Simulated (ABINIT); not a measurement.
# KI (Pm-3m): G0W0 in ABINIT against the wavefunction cutoff in GW, part 2 of 2

How does the gap of KI (Pm-3m) converge in the wavefunction cutoff in GW?

ABINIT 10.8.3; LDA and many-body steps on it, plane waves. Known limits of the many-body steps: not at the basis limit; no spin-orbit coupling; coarse k mesh.

So far. Step 2 (Screening, 2×2×2 mesh, 40 bands, screening to 106.1 eV): Local fields lower ε∞ by 17 %. On a Γ-centred mesh this coarse the value itself is usually too large, while a short band sum pulls it down. Step 5 (16 Ha): The gap on the mesh goes from 2.98 eV to 4.79 eV, a correction of +1.81 eV.

## Step 6: Screening, 2×2×2 mesh, 40 bands, screening to 106.1 eV

This step: RPA screening on LDA, plane waves, norm-conserving pseudopotentials.

Input file run.abi:

```
acell 3*1.0 Angstrom
rprim 
  4.291196660000 0.000000000000 0.000000000000
  0.000000000000 4.291196660000 0.000000000000
  0.000000000000 0.000000000000 4.291196660000
ntypat 2
znucl 19 53
natom 2
typat 1 2
xred 
  0.000000000000 0.000000000000 0.000000000000
  0.500000000000 0.500000000000 0.500000000000
pp_dirpath "pseudos"
pseudos "K.upf, I.upf"
ecut 32
ngkpt 2 2 2
nshiftk 1
shiftk 0 0 0
kptopt 1
chksymbreak 0
istwfk *1
occopt 1
irdwfk 1
optdriver 3
nband 40
ecuteps 3.9
inclvkb 2
awtr 1
symchi 1
ecutwfn 24
indata_prefix "in"
outdata_prefix "out"
tmpdata_prefix "tmp"
```

Launch:

```sh
$ OMP_NUM_THREADS=1 mpirun -n 4 abinit run.abi > log
```

Log:

```text
.Version 10.8.3 of ABINIT. v10.8.2 released Aug 2026.

 Symmetries : space group Pm -3 m (#221); Bravais cP (primitive cubic)
[... echo of the input left out ...]
== DATASET  1 ==================================================================
-   mpi_nproc: 4, omp_nthreads: 1 (-1 if OMP is not activated)

--- !DatasetInfo
iteration_state: {dtset: 1, }
dimensions: {natom: 2, nkpt: 4, mband: 40, nsppol: 1, nspinor: 1, nspden: 1, mpw: 3016, }
cutoff_energies: {ecut:  24.0, pawecutdg:  -1.0, }
[...]
--------------------------------------------------------------------------------
[... chi0 elements left out ...]
 For q-point:  0.000010 0.000020 0.000030
  dielectric constant =   4.7915
  dielectric constant without local fields =   5.7413

  Average fulfillment of the sum rule on Im[epsilon] for q-point    1 :     55.87  [%]
[... wings left out ...]
  q-point number  2        q = ( 0.500000, 0.000000, 0.000000) [r.l.u.]
--------------------------------------------------------------------------------
[... chi0 elements left out ...]
  Average fulfillment of the sum rule on Im[epsilon] for q-point    2 :     69.49  [%]

 [... 2 further q-points ...]
```

It took 2.9 s on 4 MPI ranks of Arm Neoverse V1, shared host; peak memory 0.1 GiB; 11 s of CPU time.

Numbers from this step:

```
ε∞ with local fields, on this mesh, along the program's q direction : 4.792
the same without local fields                                       : 5.741
plasma frequency                                                    : 16.71 eV
plane waves in the screening matrix                                 : 179
```

## Step 7: 24 Ha

This step: G0W0 on LDA, plane waves, norm-conserving pseudopotentials.

Changes to run.abi since step 6:

```diff
@@ -23,8 +23,17 @@
 irdwfk 1
-optdriver 3
+optdriver 4
 nband 40
+gwcalctyp 0
+ecutsigx 24
+symsigma 1
+nkptgw 2
+kptgw 
+  0.5000000000 0.5000000000 0.0000000000
+  0.0000000000 0.0000000000 0.0000000000
+bdgw 
+  6 10
+  6 11
 ecuteps 3.9
-inclvkb 2
-awtr 1
-symchi 1
+irdscr 1
+ppmodel 1
 ecutwfn 24
```

Log:

```text
.Version 10.8.3 of ABINIT. v10.8.2 released Aug 2026.

 Symmetries : space group Pm -3 m (#221); Bravais cP (primitive cubic)
[... echo of the input left out ...]
== DATASET  1 ==================================================================
-   mpi_nproc: 4, omp_nthreads: 1 (-1 if OMP is not activated)

--- !DatasetInfo
iteration_state: {dtset: 1, }
dimensions: {natom: 2, nkpt: 4, mband: 40, nsppol: 1, nspinor: 1, nspden: 1, mpw: 3016, }
cutoff_energies: {ecut:  24.0, pawecutdg:  -1.0, }
[...]
Band     E0 <VxcDFT>   SigX SigC(E0)      Z dSigC/dE  Sig(E)    E-E0       E
[...]
10   5.876  -7.801  -3.166  -2.962   0.833  -0.201  -6.408   1.394   7.269
       11   5.876  -7.801  -3.166  -2.962   0.833  -0.201  -6.408   1.394   7.269

== END DATASET(S) ==============================================================
================================================================================

 -outvars: echo values of variables after computation  --------
           etotal      0.0000000000E+00
            nband          40
             nkpt           4
          spgroup         221
 [... the other variables as echoed above ...]

 Calculation completed.
```

Wall time 3.4 s (4 MPI ranks); peak memory 0.41 GiB.

This step gave:

| Property | Result |
| --- | --- |
| G0W0 gap on the points computed | 4.788 eV |
| starting gap on the mesh | 2.984 eV |
| k of the valence top | 0.5, 0.5, 0 |
| k of the conduction bottom | 0, 0, 0 |
| least direct G0W0 gap on the computed points | 5.207 eV |

Against the run before, the gap moves by −0.002 eV.

## Step 8: Screening, 2×2×2 mesh, 40 bands, screening to 106.1 eV

This step: RPA screening on LDA, plane waves, norm-conserving pseudopotentials.

Changes to run.abi since step 7:

```diff
@@ -23,18 +23,8 @@
 irdwfk 1
-optdriver 4
+optdriver 3
 nband 40
-gwcalctyp 0
-ecutsigx 24
-symsigma 1
-nkptgw 2
-kptgw 
-  0.5000000000 0.5000000000 0.0000000000
-  0.0000000000 0.0000000000 0.0000000000
-bdgw 
-  6 10
-  6 11
 ecuteps 3.9
-irdscr 1
-ppmodel 1
-ecutwfn 24
+inclvkb 2
+awtr 1
+symchi 1
 indata_prefix "in"
```

Log:

```text
.Version 10.8.3 of ABINIT. v10.8.2 released Aug 2026.

 Symmetries : space group Pm -3 m (#221); Bravais cP (primitive cubic)
[... echo of the input left out ...]
== DATASET  1 ==================================================================
-   mpi_nproc: 4, omp_nthreads: 1 (-1 if OMP is not activated)

--- !DatasetInfo
iteration_state: {dtset: 1, }
dimensions: {natom: 2, nkpt: 4, mband: 40, nsppol: 1, nspinor: 1, nspden: 1, mpw: 4636, }
cutoff_energies: {ecut:  32.0, pawecutdg:  -1.0, }
[...]
--------------------------------------------------------------------------------
[... chi0 elements left out ...]
 For q-point:  0.000010 0.000020 0.000030
  dielectric constant =   4.7922
  dielectric constant without local fields =   5.7419

  Average fulfillment of the sum rule on Im[epsilon] for q-point    1 :     55.87  [%]
[... wings left out ...]
  q-point number  2        q = ( 0.500000, 0.000000, 0.000000) [r.l.u.]
--------------------------------------------------------------------------------
[... chi0 elements left out ...]
  Average fulfillment of the sum rule on Im[epsilon] for q-point    2 :     69.49  [%]

 [... 2 further q-points ...]
```

The job ended after 3.3 s (4 MPI ranks; peak memory 0.44 GiB; 13 s of CPU time).

This step gave:

```yaml
eps_infinity_with_local_fields_on_this_mesh_along_the_program_s_q_direction: 4.792
the_same_without_local_fields: 5.742
plasma_frequency: 16.71 eV
plane_waves_in_the_screening_matrix: 179
```

## Step 9: 32 Ha

This step: G0W0 on LDA, plane waves, norm-conserving pseudopotentials.

Changes to run.abi since step 8:

```diff
@@ -23,8 +23,17 @@
 irdwfk 1
-optdriver 3
+optdriver 4
 nband 40
+gwcalctyp 0
+ecutsigx 32
+symsigma 1
+nkptgw 2
+kptgw 
+  0.5000000000 0.5000000000 0.0000000000
+  0.0000000000 0.0000000000 0.0000000000
+bdgw 
+  6 10
+  6 11
 ecuteps 3.9
-inclvkb 2
-awtr 1
-symchi 1
+irdscr 1
+ppmodel 1
 indata_prefix "in"
```

Log:

```text
.Version 10.8.3 of ABINIT. v10.8.2 released Aug 2026.

 Symmetries : space group Pm -3 m (#221); Bravais cP (primitive cubic)
[... echo of the input left out ...]
== DATASET  1 ==================================================================
-   mpi_nproc: 4, omp_nthreads: 1 (-1 if OMP is not activated)

--- !DatasetInfo
iteration_state: {dtset: 1, }
dimensions: {natom: 2, nkpt: 4, mband: 40, nsppol: 1, nspinor: 1, nspden: 1, mpw: 4636, }
cutoff_energies: {ecut:  32.0, pawecutdg:  -1.0, }
[...]
Band     E0 <VxcDFT>   SigX SigC(E0)      Z dSigC/dE  Sig(E)    E-E0       E
[...]
10   5.876  -7.801  -3.166  -2.962   0.833  -0.201  -6.408   1.393   7.269
       11   5.876  -7.801  -3.166  -2.962   0.833  -0.201  -6.408   1.393   7.269

== END DATASET(S) ==============================================================
================================================================================

 -outvars: echo values of variables after computation  --------
           etotal      0.0000000000E+00
            nband          40
             nkpt           4
          spgroup         221
 [... the other variables as echoed above ...]

 Calculation completed.
```

Wall time 3.7 s (4 MPI ranks); peak memory 0.55 GiB; 14 s of CPU time.

Numbers from this step:

```yaml
g0w0_gap_on_the_points_computed: 4.788 eV
starting_gap_on_the_mesh: 2.984 eV
k_of_the_valence_top: 0.5, 0.5, 0
k_of_the_conduction_bottom: 0, 0, 0
least_direct_g0w0_gap_on_the_computed_points: 5.206 eV
```

Against the run before, the gap moves by +0.000 eV.

## Step 10: Side by side

Times are wall times on 4 MPI ranks of Arm Neoverse V1, shared host, good to a factor of about two. A run's time includes the screening step that it read.

| run | mesh | bands | screening cutoff (eV) | DFT gap (eV) | gap on the mesh (eV) | direct (eV) | ε∞ used | time |
| --- | --- | --- | --- | --- | --- | --- | --- | --- |
| 9.6 Ha | 2×2×2 | 40 | 106.1 | 2.984 | 4.788 | 5.204 | 4.80 | 5.6 s |
| 16 Ha | 2×2×2 | 40 | 106.1 | 2.984 | 4.790 | 5.208 | 4.79 | 6 s |
| 24 Ha | 2×2×2 | 40 | 106.1 | 2.984 | 4.788 | 5.207 | 4.79 | 6.2 s |
| 32 Ha | 2×2×2 | 40 | 106.1 | 2.984 | 4.788 | 5.206 | 4.79 | 7 s |

## Step 11: Outcome

* 9.6 Ha: 4.788 eV
* 16 Ha: 4.790 eV
* 24 Ha: 4.788 eV
* 32 Ha: 4.788 eV
* known limits: not at the basis limit; no spin-orbit coupling; coarse k mesh

What this shows: The setting moved: wavefunction cutoff in GW. From 9.6 Ha to 32 Ha the gap moves by +0.00 eV. It holds to 0.03 eV from 9.6 Ha on. Bands and screening cutoff are coupled, so a series along one setting does not show full convergence. The exchange cutoff follows the wavefunction cutoff here. Bands and cutoff are finite, so the gap is not at the basis limit. The miss can reach some tenths of an eV and take either sign; the mesh is an error of its own. In the G0W0 runs levels were corrected at 2 k points alone, so a gap called «on the mesh» is the least over those, and an edge elsewhere would be missed. The 2×2×2 mesh is coarse for this cell, which bears on the long-range parts of exchange and screening. The many-body steps are scalar-relativistic: spin-orbit coupling is not in them.

[Paths, hosts, dates, memory and timing lines, banners, echoed tables and standing remarks are left out of the program output.]

[Logs are printed without paths, hosts, clocks, repeated set-up lines and the standing remarks that a program may print on its own settings, such as how far it seeks lower states.]

[Runs of the session that timed out or met a known fault of the program may be left out.]

[Hosts, paths, dates, database ids (printed as entryN), source tags and the programs' standing remarks are cut or masked in the printed files.]

[G0W0 gaps are taken among the corrected bands and points alone; a level outside them can change the order at an edge.]

[Where the unnamed code stands beside ABINIT at settings called matched, ABINIT's density can come from a denser mesh and the files from another edition; pairs whose starting gaps differed by over 0.03 eV were left out, so agreement reads better than it is.]
